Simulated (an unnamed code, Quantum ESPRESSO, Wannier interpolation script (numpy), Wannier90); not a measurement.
# Berry curvature and Hall response of FeCo, part 3 of 3

Wanted: a Wannier model of FeCo with spin–orbit coupling, checked against the run, and its Hall response.

Quantum ESPRESSO and Wannier90; PBE, plane waves, spinors with spin–orbit coupling; Wannier interpolation.

So far, Hall vector (S/cm (yz): step 8 (Hall conductivity by postw90) -140.

## (9) Berry-phase sums

Level of this step: Wannier interpolation of PBE plane-wave DFT on spinors with spin-orbit coupling, PseudoDojo norm-conserving fully relativistic potentials; rigid bands, intrinsic parts; majority spin along the axis (Wannier interpolation script (numpy)).

The Berry curvature peaks sharply where spin–orbit coupling splits states near the Fermi energy, so the sum is repeated on finer meshes, and a temperature smooths the occupation step.

A script takes Wannier90's subspace and gauge as they are, with no iterations of its own, and reads the exact spin matrices. Pairs of states closer than 0.02 eV are damped in the spin and orbital sums (the key broadening serves the optics alone). Meshes are rounded to multiples of the Wannier mesh, and the results are averaged over the point group, which imposes its zeros and equalities. The key l_leaves_out drops the listed p shells from the orbital operator. Vectors are given as (σ_yz, σ_zx, σ_xy). The axis is that of the majority spin, which the programs print as a positive magnetization (up less down electrons); the magnetic moment of electrons points against their spin, so papers that count along it give the other sign.

berry.in reads:

```
seed = w
model = wannier90
reduce_mesh = true
fermi_energy = 18.41455
temperature = 300
threads = 8
electrons = 17
moments = 1.658 1.658 1.658  1.052 1.052 1.052
meshes = 35 35 35  75 75 75  110 110 110
outer_window = 9.12 68.37
frozen_window = 9.12 21.41
l_leaves_out = 2 5  # p shells of the metals
broadening = 0.2
plane = -0.5 -0.0 -0.5  1 0 0  0 0 1
plane_points = 61
node_window = 0.2
node_mesh = 14
```

Launch:

```console
> python berry.py berry.in
```

The log of the run:

```text
Wannier interpolation of Berry-phase quantities

 bands 74, functions 36, k-points 125 (5 5 5), neighbours 6
 states in the outer window: 64 to 73; frozen: 20 to 24
 subspace: Omega_I = 19.6681 A^2 [...]; least singular value of the projections 2.53e-01; [...]; share on the trial orbitals 0.9804
 total spread 36.0490 A^2
   n      centre (A)                     spread (A^2)
   1    1.4285    1.4285    1.4285     1.6651
   2    1.4285    1.4285    1.4285     1.6877
   3    1.4285    1.4285    1.4285     1.5966
   4    1.4285    1.4285    1.4285     1.6213
   5    1.4285    1.4285    1.4285     1.5966
   6    1.4285    1.4285    1.4285     1.6212
[...]
sums are averaged over 12 operations of the point group (6 with time reversal)
 Fermi level of the model for 17 electrons at 300 K: 18.4167 eV (+2 meV from the typed one)
 model ready after 11 s

 anomalous Hall conductivity at the Fermi level (S/cm)
   mesh            T = 0: yz          zx          xy    |  T: yz          zx          xy       seconds   points summed
   35   35   35       -122.8      -122.8      -122.8  |      -131.1      -131.1      -131.1      15.1     42875
   75   75   75       -138.2      -138.2      -138.2  |      -130.1      -130.1      -130.1      15.2     43000
  110  110  110       -145.8      -145.8      -145.8  |      -141.6      -141.6      -141.6      44.4    128000
 mesh 35 35 35: spin Hall z:xy x:yz y:zx     446.1     446.1     446.1; orbital    1651.2    1651.2    1651.2; Nernst  -0.117  -0.117  -0.117
 mesh 75 75 75: spin Hall z:xy x:yz y:zx     389.3     389.3     389.3; orbital    1637.4    1637.4    1637.4; Nernst  -0.187  -0.187  -0.187
 mesh 110 110 110: spin Hall z:xy x:yz y:zx     419.4     419.4     419.4; orbital    1650.7    1650.7    1650.7; Nernst  -0.146  -0.146  -0.146
 largest part removed by the averaging on the shifted mesh 35 35 35 (noise of model and mesh): ahc 14, shc 90, ohc 37

 at the Fermi level, T = 300 K: states below 17.000, density of states 1.258 /eV a cell
 anomalous Nernst conductivity yz zx xy (A/(m K)):    -0.146    -0.146    -0.146
 plasma energies xx yy zz (eV):    6.287    6.287    6.287
 spin moment of the model (muB):    2.663    2.663    2.663
 orbital moment about the atoms (muB):   0.0844   0.0844   0.0844
 spin Hall conductivity ((hbar/e) S/cm); rows current, columns field
   x         0.0     -188.5      188.5
           229.2       29.5      419.4
          -229.2     -419.4      -29.5
   y       -29.5     -229.2     -419.4
           188.5        0.0     -188.5
           419.4      229.2       29.5
   z        29.5      419.4      229.2
          -419.4      -29.5     -229.2
          -188.5      188.5        0.0
 orbital (atom-centred) Hall conductivity ((hbar/e) S/cm); rows current, columns field
   x         0.0      -10.7       10.7
            -1.3       -0.2     1650.7
             1.3    -1650.7        0.2
   y         0.2        1.3    -1650.7
            10.7        0.0      -10.7
          1650.7       -1.3       -0.2
   z        -0.2     1650.7       -1.3
         -1650.7        0.2        1.3
           -10.7       10.7        0.0
[...]
curvature map on 61 x 61 points: largest |Omega| x y z (A^2)       43.4        4.2       43.4

 touching points of neighbouring bands within 0.2 eV: 12 found (5 s; the search isn't exhaustive)
    k (fractional)              lower band  E-EF (eV)  Chern number
  -0.1031   0.0000  -0.3092       19       0.200 line or unresolved
   0.0000  -0.1031  -0.3092       19       0.200 line or unresolved
  -0.1031  -0.3092   0.0000       19       0.200 line or unresolved
   0.0000  -0.3092  -0.1031       19       0.200 line or unresolved
  -0.3092   0.0000  -0.1031       19       0.200 line or unresolved
  -0.3092  -0.1031   0.0000       19       0.200 line or unresolved
   0.3578   0.0617   0.0617       19       0.109 line or unresolved
   0.0617   0.3578   0.0617       19       0.109 line or unresolved
   0.0617   0.0617   0.3578       19       0.109 line or unresolved
  -0.0092   0.0096   0.4427       20      -0.181       +1
   0.4427  -0.0092   0.0096       20      -0.181       +1
  -0.0092   0.4427   0.0096       20      -0.181       +1

 done after 99 s
```

It took 99 s on 8 threads of Arm Neoverse V2, shared host; peak memory 0.61 GiB; 11 min of CPU time.

The model follows the run's bands within 1.5 eV of the Fermi energy to 8.3 meV r.m.s. and 85 meV at worst, inside the 50 and 400 meV that were set as limits.

On the meshes from coarse to fine the Hall conductivity along the spin axis at 300 K reads -227, -225 and -245 S/cm. The last step changes it by about 8 %.

T = 300 K, mesh [110, 110, 110]. Anomalous Hall conductivity, yz = zx = xy against shift of the Fermi energy, zero at the neutral filling:

shift of the Fermi energy (eV), anomalous Hall conductivity, yz = zx = xy (S/cm) and a bar from the least value:
```
    -1.50        448 ##############################
    -1.35        -27 ###############
    -1.20       -349 ####
    -1.05       -312 ######
    -0.95       -166 ##########
    -0.80       -148 ###########
    -0.65       -105 ############
    -0.50        -76 #############
    -0.35        -66 #############
    -0.20       -147 ###########
    -0.05       -146 ###########
     0.00       -142 ###########
     0.05       -127 ############
     0.20         26 ################
     0.35       -204 #########
     0.50       -485 
     0.65       -162 ##########
     0.80         -2 ################
     0.95         80 ##################
     1.05        -12 ###############
     1.20       -175 ##########
     1.35        -10 ###############
     1.50        -32 ###############
```

T = 300 K, mesh [110, 110, 110]. Table of anomalous Nernst conductivity, yz = zx = xy by shift of the Fermi energy, zero at the neutral filling:

| shift of the Fermi energy (eV) | anomalous Nernst conductivity, yz = zx = xy (A/(m K)) |
| --- | --- |
| -1.50 | 4.83 |
| -1.35 | 0.792 |
| -1.20 | 0.836 |
| -1.05 | -1.16 |
| -0.95 | -1.03 |
| -0.80 | 0.851 |
| -0.65 | -0.349 |
| -0.50 | -0.141 |
| -0.35 | 0.078 |
| -0.20 | 0.122 |
| -0.05 | 0.003 |
| 0.00 | -0.146 |
| 0.05 | -0.315 |
| 0.20 | -0.631 |
| 0.35 | 1.94 |
| 0.50 | -0.407 |
| 0.65 | -2.78 |
| 0.80 | 0.099 |
| 0.95 | 1.64 |
| 1.05 | 1.43 |
| 1.20 | -1.61 |
| 1.35 | -0.282 |
| 1.50 | -0.125 |

Bands and moments of 0 K. The anomalous Nernst conductivity, yz = zx = xy by T:

| T (K) | anomalous Nernst conductivity, yz = zx = xy (A/(m K)) |
| --- | --- |
| 50 | -0.003 |
| 100 | -0.027 |
| 150 | -0.056 |
| 200 | -0.087 |
| 300 | -0.146 |
| 400 | -0.221 |
| 500 | -0.303 |

Sign(Ω) log10(1 + |Ω|/Å²), Ω along x of the filled states over k along [1.0, 0.0, 0.0] and k along [0.0, 0.0, 1.0].

Ten even steps from '0' (-0.61) to '9' (1.12), each cell a mean:
```
544444433334433334433444444445
434444443110123347665444444554
333333333334673302333444444443
333333333443212444223333334443
333333333211223344333333333343
333333332112233333333333333333
334433221122333333333333333333
344431111223333333333333223333
446520112333333333333333013544
554900123333333333333332119455
332320233333333333333332114333
333411233333333333333332023233
554911233333333333333321009455
445310333333333333333211025644
333322333333333333322111134443
333333333333333333221122334433
333333333333333332211233333333
343333333333443322112333333333
344433333322444212344333333333
344444444333203376433333333333
455444444566743321011344444434
544444444334433334433334444445
```
Columns: k along [1.0, 0.0, 0.0] from -0.5 to 0.5; rows upwards: k along [0.0, 0.0, 1.0] from -0.5 to 0.5.

Touching points found near the Fermi energy:

| k1 | k2 | k3 | lower band of the model | E - EF (eV) | Chern number (0: line or unresolved) |
| --- | --- | --- | --- | --- | --- |
| -0.1031 | 0 | -0.3092 | 19 | 0.2 | 0 |
| 0 | -0.1031 | -0.3092 | 19 | 0.2 | 0 |
| -0.1031 | -0.3092 | 0 | 19 | 0.2 | 0 |
| 0 | -0.3092 | -0.1031 | 19 | 0.2 | 0 |
| -0.3092 | 0 | -0.1031 | 19 | 0.2 | 0 |
| -0.3092 | -0.1031 | 0 | 19 | 0.2 | 0 |
| 0.3578 | 0.0617 | 0.0617 | 19 | 0.109 | 0 |
| 0.0617 | 0.3578 | 0.0617 | 19 | 0.109 | 0 |
| 0.0617 | 0.0617 | 0.3578 | 19 | 0.109 | 0 |
| -0.0092 | 0.0096 | 0.4427 | 20 | -0.181 | 1 |
| 0.4427 | -0.0092 | 0.0096 | 20 | -0.181 | 1 |
| -0.0092 | 0.4427 | 0.0096 | 20 | -0.181 | 1 |

Lorentzian half width 0.2 eV; sound only where both levels lie in the frozen window. Table of interband conductivity by photon energy:

| photon energy (eV) | Re xx = Re yy = Re zz (S/cm) | Re yz = Re zx = Re xy (S/cm) | Im yz = Im zx = Im xy (S/cm) |
| --- | --- | --- | --- |
| 0.000 | 3270 | -83 | 0 |
| 0.200 | 2679 | -77 | -6 |
| 0.400 | 2040 | -69 | -4 |
| 0.600 | 2069 | -63 | 11 |
| 0.800 | 2954 | -82 | 44 |
| 1.000 | 4056 | -146 | 32 |
| 1.200 | 4200 | -159 | -16 |
| 1.400 | 4510 | -162 | -46 |
| 1.600 | 5080 | -163 | -83 |
| 1.800 | 5762 | -149 | -121 |
| 2.000 | 6564 | -124 | -161 |
| 2.200 | 7482 | -73 | -193 |
| 2.400 | 8459 | -5 | -190 |
| 2.600 | 8713 | 33 | -141 |
| 2.800 | 8189 | 27 | -117 |
| 3.000 | 7422 | 36 | -106 |
| 3.200 | 6744 | 42 | -94 |
| 3.400 | 6072 | 49 | -81 |
| 3.600 | 5323 | 50 | -67 |
| 3.800 | 4568 | 48 | -56 |
| 4.000 | 3985 | 45 | -48 |
| 4.200 | 3559 | 41 | -42 |
| 4.400 | 3262 | 38 | -40 |
| 4.600 | 3010 | 39 | -39 |
| 4.800 | 2817 | 40 | -36 |
| 5.000 | 2765 | 41 | -33 |
| 5.200 | 2809 | 42 | -31 |
| 5.400 | 2814 | 45 | -28 |
| 5.600 | 2792 | 49 | -23 |
| 5.800 | 2778 | 51 | -18 |
| 6.000 | 2916 | 56 | -10 |

## (10) Spin Hall conductivity by postw90

postw90 gives one component by its own formula, as a check of size and sign.

w.win reads:

```
(the same file with)
berry = true
berry_task = shc
shc_method = qiao
berry_kmesh = 25 25 25
shc_alpha = 1
shc_beta = 2
shc_gamma = 3
kubo_adpt_smr = false
kubo_smr_fixed_en_width = 0.1
fermi_energy_min = 17.4146
fermi_energy_max = 19.4146
fermi_energy_step = 0.1
```

Launch:

```console
> OMP_NUM_THREADS=1 mpirun -n 8 postw90.x w > shc.out
```

The log of the run:

```text
[excerpt: banners, tables of k-points and intermediate centres left out]
                                    SYSTEM
                                    ------
                              Lattice Vectors (Ang)
                    a_1     2.857000   0.000000   0.000000
                    a_2     0.000000   2.857000   0.000000
                    a_3     0.000000   0.000000   2.857000
                   Unit Cell Volume:      23.32012  (Ang^3)
                        Reciprocal-Space Vectors (Ang^-1)
                    b_1     2.199225   0.000000   0.000000
                    b_2     0.000000   2.199225   0.000000
                    b_3     0.000000   0.000000   2.199225
 *----------------------------------------------------------------------------*
 |   Site       Fractional Coordinate          Cartesian Coordinate (Ang)     |
 +----------------------------------------------------------------------------+
 | fe   1   0.50000   0.50000   0.50000   |    1.42850   1.42850   1.42850    |
 | co   1   0.00000   0.00000   0.00000   |    0.00000   0.00000   0.00000    |
 *----------------------------------------------------------------------------*
 *-------------------------------- POSTW90 -----------------------------------*
 |  Number of Wannier Functions               :                36             |
 |  Number of electrons per state             :                 1             |
 |  Scissor shift applied to conduction bands :             0.000             |
 |  Number of valence bands                   :       not defined             |
 |  Fermi energy     :      21 steps from   17.415 to   19.415 eV             |
 |  Output verbosity (1=low, 5=high)          :                 1             |
 |  Timing Level (1=low, 5=high)              :                 1             |
[... cut ...]
 +----------------------------------------------------------------------------+
 | Completeness relation is fully satisfied [Eq. (B1), PRB 56, 12847 (1997)]  |
 +----------------------------------------------------------------------------+
 |                  b_k Vectors (Ang^-1) and Weights (Ang^2)                  |
 |                  ----------------------------------------                  |
 |            No.         b_k(x)      b_k(y)      b_k(z)        w_b           |
 |            ---        --------------------------------     --------        |
 +----------------------------------------------------------------------------+
 |                           b_k Directions (Ang^-1)                          |
 |                           -----------------------                          |
 |            No.           x           y           z                         |
 |            ---        --------------------------------                     |
 +----------------------------------------------------------------------------+
 Reading restart information from file w.chk :
 written on   at 01:11:00 ... done
 Reading overlaps from w.mmn in get_AA_R
 Reading spin matrices from w.spn in get_SS_R : Created
 Reading spin matrices from w.spn in get_SHC_R : Created
 Reading overlaps from w.mmn in get_SHC_R
 Properties calculated in module  b e r r y
   * Spin Hall Conductivity
     Qiao's SHC (Phys.Rev.B 98.214402)
     Fermi energy scan
 Calculation started
 Interpolation grid: 25 25 25
 Using fixed smearing
       fixed smearing width    0.100 eV
 Output data files related to Spin Hall conductivity:
   * w-shc-fermiscan.dat
 All done: postw90 exiting
```

The component asked for, z:xy, has its spin off the axis of the moments.

T = 0 K, mesh [25, 25, 25]. Spin Hall conductivity, z:xy against shift of the Fermi energy, zero at the Fermi energy typed for the model:

| shift of the Fermi energy (eV) | spin Hall conductivity, z:xy ((hbar/e) S/cm) |
| --- | --- |
| -1.000 | 296 |
| -0.900 | 304 |
| -0.800 | 120 |
| -0.700 | 60.6 |
| -0.600 | 42.1 |
| -0.500 | 58 |
| -0.400 | 54.4 |
| -0.300 | 61.4 |
| -0.200 | 162 |
| -0.100 | 268 |
| 0.000 | 174 |
| 0.100 | 178 |
| 0.200 | 137 |
| 0.300 | 121 |
| 0.400 | 98.8 |
| 0.500 | 362 |
| 0.600 | 299 |
| 0.700 | 946 |
| 0.800 | 866 |
| 0.900 | 447 |
| 1.000 | 259 |

The scan is centred on the Fermi energy typed for the model. At zero temperature and on this coarse mesh it is a rough check: at zero shift it gives 174, and the dense sum at 300 K gave 419 for this component. The two also damp close pairs of states differently (0.1 and 0.02 eV), which matters where spin–orbit splittings are that small.

## (11) A check by hand

The volume an atom is 11.66 Å³, and its cube root, d = 2.27 Å, serves as a length scale. One conductance quantum over that length gives (e²/h)/d = 3.874×10⁻⁵ S / 2.27×10⁻⁸ cm = 1707 S/cm. The computed -245 S/cm is -0.14 of that. For a sample with a resistivity of 50 μΩ cm (σ = 2×10⁴ S/cm, a value assumed for the example) the Hall angle would be -245/20000 = -1.2 %.

## (12) What came out

| Quantity | Value |
| --- | --- |
| state | ferromagnetic |
| anomalous Hall conductivity at 300 K (yz, zx, xy) | -142, -142, -142 S/cm |
| anomalous Nernst conductivity at 300 K (yz, zx, xy) | -0.15, -0.15, -0.15 A/(m K) |
| Wannier functions | 36, miss along the path 8.3 meV r.m.s. near the Fermi energy |

**Reading.** At 300 K the intrinsic Hall conductivity along the spin axis is -245 S/cm. A shift of the Fermi energy by ±0.1 eV moves the largest component between -146 and -99.2 S/cm. The Nernst value follows the slope of the Hall curve: the Mott formula on that slope gives -0.25 A/(m K) against -0.25 from the full integral. The curvature on the map reaches about 43 Å². The search found 3 touching points with a Chern number within 0.2 eV of the Fermi energy; their charges sum to +3, so the list is not whole. No headline spin Hall value is taken, since the listed components don't have their spin along these moments. Only the intrinsic part is computed; wherever there are carriers, scattering adds side-jump and skew parts of either sign. The typed magnetic state was kept; it was not shown to be the lowest, and a real sample may order otherwise.

[Logs and program files are shortened in this print: banners, set-up blocks, solver, clock and traceback lines can be left out without a mark of their own.]

[Logs are printed without paths, hosts, clocks, repeated set-up lines and the standing remarks that a program may print on its own settings, such as how far it seeks lower states.]

[Hosts, paths, dates, database ids (printed as entryN), source tags and the programs' standing remarks are cut or masked in the printed files.]

[Where a cell is said to come from a database of computed structures, the database is the Materials Project.]

[Lattice constants of own cells that a recipe calls measured were typed without a cited source.]

[This study's Quantum ESPRESSO runs used version 7.5.]
